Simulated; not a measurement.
## SnO2 (Cassiterite, P4_2/mnm): top mode with the field, highest of q along x, y and z against volume, fitted and tested on a withheld row

System: SnO2 (Cassiterite, P4_2/mnm), 4 O and 2 Sn in the cell. From the study “SnO2 (Cassiterite, P4_2/mnm): zone-centre modes under pressure”.

Method: DFT PBE, scalar-relativistic, plane waves, PAW; PAW set soft_1. Settings shared by all rows: cutoff 420 eV. With the field response the log warns that the k mesh is coarse for the force constants too, so the frequencies are to be taken as unconverged. These are harmonic frequencies at zero temperature: anharmonic shifts, linewidths and thermal expansion are left out. Spin-orbit coupling is left out, which can matter for the heavy elements here. Only the zone centre was solved, so an instability at another wavevector cannot show here.

Each row is one cell with its response, relaxed at fixed volume as far as symmetry leaves anything free; energies are extrapolated to zero smearing, and E0 is that at rest; the axis is the Cartesian z axis of the cell; imaginary frequencies occur in the series; shape and atoms are relaxed in each cell where symmetry leaves them free.

The table, with one value held back:

```
volume (Å³/atom)  top mode with the field, highest of q along x, y and z (cm⁻¹)
          11.319                                                          837.2
          11.571                                                              ?
          11.822                                                          781.4
          12.074                                                          755.2
          12.325                                                          730.1
          12.451                                                          717.9
          12.577                                                          706.0
          12.828                                                          683.0
           13.08                                                          661.1
          13.331                                                          640.4
```

**Question.** What top mode with the field, highest of q along x, y and z should the row at volume = 11.571 Å³/atom hold? Fit a suitable law to the other rows.

**Law.** A mode with a constant Grüneisen parameter γ obeys ln ω = const − γ ln V, a straight line in u = ln(V/12.451). In symbols, ln ω = c0 + c1 u, with top mode with the field, highest of q along x, y and z in cm⁻¹.

**Fit.** Least squares on 9 rows: the means are -0.00340033 for u and 6.58109 for ln ω; the sums about the means are Sxx = 0.0208012 and Sxy = -0.0341535. So c1 = Sxy/Sxx = -1.6419 and c0 = 6.58109 − c1 × (-0.00340033) = 6.5755.

```csv
volume (Å³/atom),u,ln ω,computed,fit,computed − fit
11.319,-0.095318,6.7301,837.2,838.83,-1.63
11.822,-0.051839,6.6611,781.4,781.03,0.37
12.074,-0.030747,6.6270,755.2,754.45,0.75
12.325,-0.010171,6.5932,730.1,729.38,0.72
12.451,0,6.5763,717.9,717.30,0.60
12.577,0.010069,6.5596,706.0,705.54,0.46
12.828,0.029829,6.5265,683.0,683.02,-0.02
13.08,0.049283,6.4939,661.1,661.55,-0.45
13.331,0.068291,6.4621,640.4,641.22,-0.82
```

The slope gives γ = −c1 = 1.64: the frequency falls as the cell expands.

**Prediction.** At volume = 11.571 Å³/atom, u = -0.073299, the fit gives ln ω = 6.6958, so the law predicts 809.04 cm⁻¹. The computed value is 808.7 cm⁻¹, 0.34 below the prediction (under 0.1 % of it). The row lies between fitted rows, so this is an interpolation.

Wall times in the study that this comes from, which may hold more runs than are used here (PBE, SnO2, 6 atoms, cutoff 420 eV), all on 4 threads of Arm Neoverse N1, shared host:

| run | k-mesh | runs | wall time |
| --- | --- | --- | --- |
| cell relaxation | 4×4×6 | 1 | 6.5 s |
| cell relaxation | 6×6×8 | 1 | 20 s |
| cell relaxation | 10×10×12 | 10 | 21 to 70 s each |
| DFPT phonons and Raman tensors | 10×10×12 | 1 | 21 min |
| DFPT phonons | 10×10×12 | 9 | 8.5 to 11 min each |

[Logs are printed without paths, hosts, clocks, repeated set-up lines and the standing remarks that a program may print on its own settings, such as how far it seeks lower states.]

[Hosts, paths, dates, database ids (printed as entryN), source tags and the programs' standing remarks are cut or masked in the printed files.]
